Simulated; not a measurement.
**Second-order optical response of GaAs**

How strongly does GaAs double the frequency of light?

Program: an electronic-structure code. Level of theory: DFT, PBE, plane-wave PAW, default files, scalar-relativistic, independent-particle optical response without local fields. Results are calculated unless marked as measured.

**1. The structure**

The structure is cubic, space group F-43m (No. 216). The conventional cell has a = 5.654 Å, b = 5.654 Å, c = 5.654 Å, α = 90.00°, β = 90.00°, γ = 90.00°. Nearest to As lie 4 Ga at 2.45 Å. Ga has 4 As at 2.45 Å nearest. Farther neighbours are not listed.

**2. Ground state and bands**

First the ground state: is it a metal or has it a gap?

This step: DFT, PBE, plane-wave PAW, default files, scalar-relativistic, ground state.

Contents of input.yaml:

```yaml
crystal:
  lattice:
    - [0.0, 2.82685, 2.82685]
    - [2.82685, 0.0, 2.82685]
    - [2.82685, 2.82685, 0.0]
  atoms:
    - { symbol: As, position: [0.75, 0.75, 0.75] }
    - { symbol: Ga, position: [0.0, 0.0, 0.0] }
kpoints:
  mp_grid: { grid: [7, 7, 7] }
  band_path:
    path:
      - [[0.0, 0.0, 0.0], [0.5, 0.0, 0.5], [0.5, 0.25, 0.75], [0.375, 0.375, 0.75], [0.0, 0.0, 0.0], [0.5, 0.5, 0.5], [0.625, 0.25, 0.625], [0.5, 0.25, 0.75], [0.5, 0.5, 0.5], [0.375, 0.375, 0.75]]
      - [[0.625, 0.25, 0.625], [0.5, 0.0, 0.5]]
    npoints: 6
scf:
  occupations: { method: fermi_dirac, width: 0.05 }
  n_extra_bands: 6
hamiltonian:
  xc: pbe
  pseudopotentials: { kind: paw }
output:
  forces: true
  stress: true
  populations: true
  write_bands: true
  write_density: true
  write_potential: true
  elf: true
  volumetric_format: npy
```

On the command line:

```
dft run input.yaml --threads 4 --pin off --max-ram 8192MiB --backend cpu --events-out ev --progress --plain --runs-dir out
```

Numbers of over 12 decimals in the logs are rounded to 6 here.

Log:

```text
[...]
Crystal: 2 atoms, lattice volume = 45.179 Å³
Basis set: ecut = 420 eV, 893 PW (Γ), exchange–correlation on 54×54×54 points (8 copies of the dense FFT grid, shifted against one another)
Bands: 20, of which v1, the nominal top of the filled ones, is band 14 counted from 1 (13 counted from 0)
[...]
Space group: F-43m (ITA 216), of the structure as read, at distance tolerance 3.6e-5 Å
k-points: 20 of 343 (time reversal used)
[...]
preconditioner: auto → none  [insulator: Δε(μ)=0.507 eV  Ē_g=17.210 eV  σ=0.050 eV  W_gap=0.99  n_scr=14 (ndim 8)  ℏωp=23.4 eV  f_vac=0.086  D(μ)=0.00/eV (n_scr^D=0)  ε∞_Penn≈2.9]
[...]
SCF 1 converged in 6 iterations: F = -8639.828247 eV  dr2 = 1.47e-8
[...]
SCF converged after 6 iterations
Free energy (F): -8639.828247 eV
[...]
Fermi energy:    8.471841 eV
[...]
```

Wall time 0.85 s (4 threads of Intel Xeon Platinum 8488C (Sapphire Rapids), shared host); peak memory 0.38 GiB.

Read-outs, printed or worked out from the files:

```
free energy                  : -8639.8282 eV
Fermi energy                 : 8.472 eV
gap by band count            : 0.5149 eV
electrons                    : 28
symmetry operations          : 24
pressure                     : 3.262 GPa
volume                       : 45.18 Å³
gap on the path              : 0.5149 eV
least direct gap on the path : 0.5149 eV
```

There is a gap, 0.51 eV on the path. The cell is left with a pressure of 3.3 GPa, as it stands unrelaxed at this level.

**3. Spectrum**

With the density converged, the vertical transitions are summed over the zone.

This step: DFT, PBE, plane-wave PAW, default files, scalar-relativistic, independent-particle optical response without local fields.

input.yaml, the sections that differ from step 2:

```yaml
kpoints:
  mp_grid: { grid: [7, 7, 7] }
scf:
  occupations: { method: fixed }
output:
  optics:
    e_range: [0, 22]
    de: 0.05
    sigma: 0.15
    nscf_kmesh: { grid: [12, 12, 12] }
    bands: { spectra_wanted_up_to: 22 }
# crystal, hamiltonian: as in step 2
```

Log:

```text
[...]
Crystal: 2 atoms, lattice volume = 45.179 Å³
Basis set: ecut = 420 eV, 893 PW (Γ)
Bands: 18, of which v1, the nominal top of the filled ones, is band 14 counted from 1 (13 counted from 0)
Symmetry: 24 space group operations
[...]
k-points: 20 of 343 (time reversal used)
[...]
SCF iter   1: F=—  HF=-8639.829289 eV  |F-HF|=—  |Δ(HF+E_count)|=         —  Δρ=1.65e-3  dr2=2.05e-3  ethr=1.77e-3  ⟨swp⟩=4.8  Hψ=1488  notcnv=0  defer=33
[...]
SCF iter   8: F=-8639.828238 eV  HF=-8639.828238 eV  |F-HF|=2.73e-11  |Δ(HF+E_count)|=  1.35e-10  Δρ=2.02e-7  dr2=8.40e-12  ethr=1.00e-12  ⟨swp⟩=3.0  Hψ=1533  notcnv=0
SCF 1 converged in 8 iterations: F = -8639.828238 eV  dr2 = 8.40e-12
[...]
NSCF: frozen V_eff on 72 k-points
[...]
output.optics: what the bands over the 41 summed would add to eps1, eps2 and the energy-loss function is held between a lower and an upper bound (6 Lanczos steps). eps1, eps2 and their loss function (loss_summed_bands) are given on every row as the summed bands alone make them. Along an axis, on a row where the two bounds hold the loss function to about 1 % of the greater of itself and 0.5 % of |1/eps|, its cell (loss_completed) is given, with the completed eps1 and eps2 that it is formed of (a cell that is left empty reads nan in the table and null in the record). The two bounds hold it so along every axis on all 441 rows up to 22.000 eV. [rest of the remark cut]
SCF converged after 8 iterations
Free energy (F): -8639.828238 eV
[...]
Internal energy: -8639.828238 eV  (E = F + TS)
E sigma→0 (E₀):  -8639.828238 eV
Fermi energy:    8.186365 eV
[...]
--- Band table (eV; the first three rows and the last of 20) ---
  k-point 0: bands = [... 10 lower, -4.5414, 8.1864, 8.1864, 8.1864, 8.7012, 11.9238, 11.9238, 11.9238]
  k-point 1: bands = [... 10 lower, -4.3039, 5.9024, 7.8905, 7.8905, 9.8150, 12.3563, 12.3563, 12.5737]
  k-point 2: bands = [... 10 lower, -3.6593, 3.4901, 7.3937, 7.3937, 9.5334, 12.8585, 12.8585, 14.7254]
  k-point 19: bands = [... 10 lower, -2.0632, 1.6116, 4.3822, 5.4189, 11.4985, 13.4049, 14.2025, 14.8818]
```

Wall time 8.2 s (4 threads); peak memory 0.83 GiB.

In the SCF lines HF is the Harris–Foulkes energy and dr2 the Hartree energy of the density residual, in eV; the loop may stop once dr2 is under the threshold and the program's other checks hold. Hψ counts applications of the Hamiltonian.

Numbers from this step:

```
electronic dielectric constant ε∞, mean over x, y and z (by symmetry where fewer were run)                                                          : 14.21
absorption onset, first axis (α over 10⁴ cm⁻¹, or the direct gap if that lies higher)                                                               : 0.7018 eV
main peak of Im epsilon, first axis                                                                                                                 : 4.238 eV
centre of weight of the strongest loss peak in the window                                                                                           : 15.76 eV
photocurrent from vertical transitions in a film 500 nm thick on a perfect mirror (two passes), AM1.5G, no front reflection, all carriers collected : 58.73 mA/cm²
least direct gap on the mesh                                                                                                                        : 0.5148 eV
bands summed                                                                                                                                        : 41
spectra valid up to                                                                                                                                 : 33.92 eV
program's estimate of the k-sum error in Im epsilon                                                                                                 : 0.13 %
electrons in the f-sum                                                                                                                              : 10.69
```

The Im ε, any direction has structure finer than the step of the table below, so its rows give means over 1 eV, whole bins alone (the curve runs from 0 to 22 eV). Peaks (eV: height): 2.3: 16.4, 4.2: 34.4.

The Im ε, any direction by photon energy; means over each step:

photon energy (eV), Im ε, any direction and a bar:
```
        1        1.5 ##
        2        8.7 ###########
        3       11.7 ###############
        4       22.7 ##############################
        5       12.3 ################
        6        8.3 ###########
        7        4.0 #####
        8        2.4 ###
        9        1.9 ##
       10        1.2 #
       11        0.9 #
       12        0.6 #
       13        0.4 
       14        0.4 
       15        0.3 
       16        0.2 
       17        0.3 
       18        0.2 
       19        0.2 
       20        0.2 
       21        0.2
```

**4. Second-order susceptibility**

The static χ(2) follows from first-order wave functions by the 2n+1 theorem, local fields included.

This step: DFT, PBE, plane-wave PAW, default files, scalar-relativistic, static second-order response by perturbation theory.

input.yaml, the sections that differ from step 3:

```yaml
dielectric:
  raman: true
# crystal, kpoints, scf, hamiltonian: as in step 3
# output: removed
```

Log:

```text
[...]
Crystal: 2 atoms, lattice volume = 45.179 Å³
Basis set: ecut = 420 eV, 893 PW (Γ), exchange–correlation on 54×54×54 points (8 copies of the dense FFT grid, shifted against one another)
Bands: 18, of which v1, the nominal top of the filled ones, is band 14 counted from 1 (13 counted from 0)
[...]
k-points: 64 of 343 (irreducible under 4 space group operations, time reversal used)
[...]
SCF 1 converged in 7 iterations: F = -8639.828241 eV  dr2 = 3.73e-11
[...]
DFPT response loops at Γ: preconditioner auto → none (the input reference at scf.mixing.eps_inf says where Resta's filter doesn't serve); β = 0.50; Broyden in place of MSR1
[...]
Bands: 15, of which v1, the nominal top of the filled ones, is band 14 counted from 1 (13 counted from 0)
k-points: 110
[...]
SCF 1 converged in 7 iterations: F = -8639.836220 eV  dr2 = 1.45e-12
[...]
SCF converged after 7 iterations
Free energy (F): -8639.828241 eV
[...]
Fermi energy:    8.186369 eV
[...]
ε∞ (high-frequency dielectric tensor):
[...]
solved inside a basis spanned on kpoints, on 10×10×10 k-points transformed towards the longest dipole: ε∞ is read to err by 3.9e-2, Z* by 1.6e-2 e (field_mesh: kpoints solves on kpoints); Z* is corrected for what the basis lacks
[...]
```

Elapsed: 71 s, on 4 threads; peak memory 1.2 GiB.

Numbers from this step:

- largest chi(2) component at low energy: 389.4 pm/V

Static second-order susceptibility; symmetry ties some of these components together. Chi2, by row:

```tsv
component	χ(2) (pm/V)	d (pm/V)
xyz	-389.4	-194.7
```

**5. Outcome**

```
gap on the path                                                                                                                                     : 0.515 eV
least direct gap on the path                                                                                                                        : 0.515 eV
electronic dielectric constant ε∞, mean over x, y and z (by symmetry where fewer were run) (independent particles)                                  : 14.2
absorption onset, first axis (α over 10⁴ cm⁻¹, or the direct gap if that lies higher)                                                               : 0.702 eV
main peak of Im epsilon, first axis                                                                                                                 : 4.24 eV
centre of weight of the strongest loss peak in the window, first axis                                                                               : 15.8 eV
photocurrent from vertical transitions in a film 500 nm thick on a perfect mirror (two passes), AM1.5G, no front reflection, all carriers collected : 58.7 mA/cm²
largest chi(2) component at low energy (second-order susceptibility)                                                                                : 389 pm/V
```

The largest component at low energy is 389 pm/V. In the base spectrum excitons and phonon-assisted transitions are missing, and so are local fields; PBE gaps are as a rule too small, which pulls the onset down and ε∞ up. In the base run ε includes the program's bounded estimate of what the bands above those summed add.

[Logs are printed without paths, hosts, clocks, repeated set-up lines and the standing remarks that a program may print on its own settings, such as how far it seeks lower states.]

[Hosts, paths, dates, database ids (printed as entryN), source tags and the programs' standing remarks are cut or masked in the printed files.]
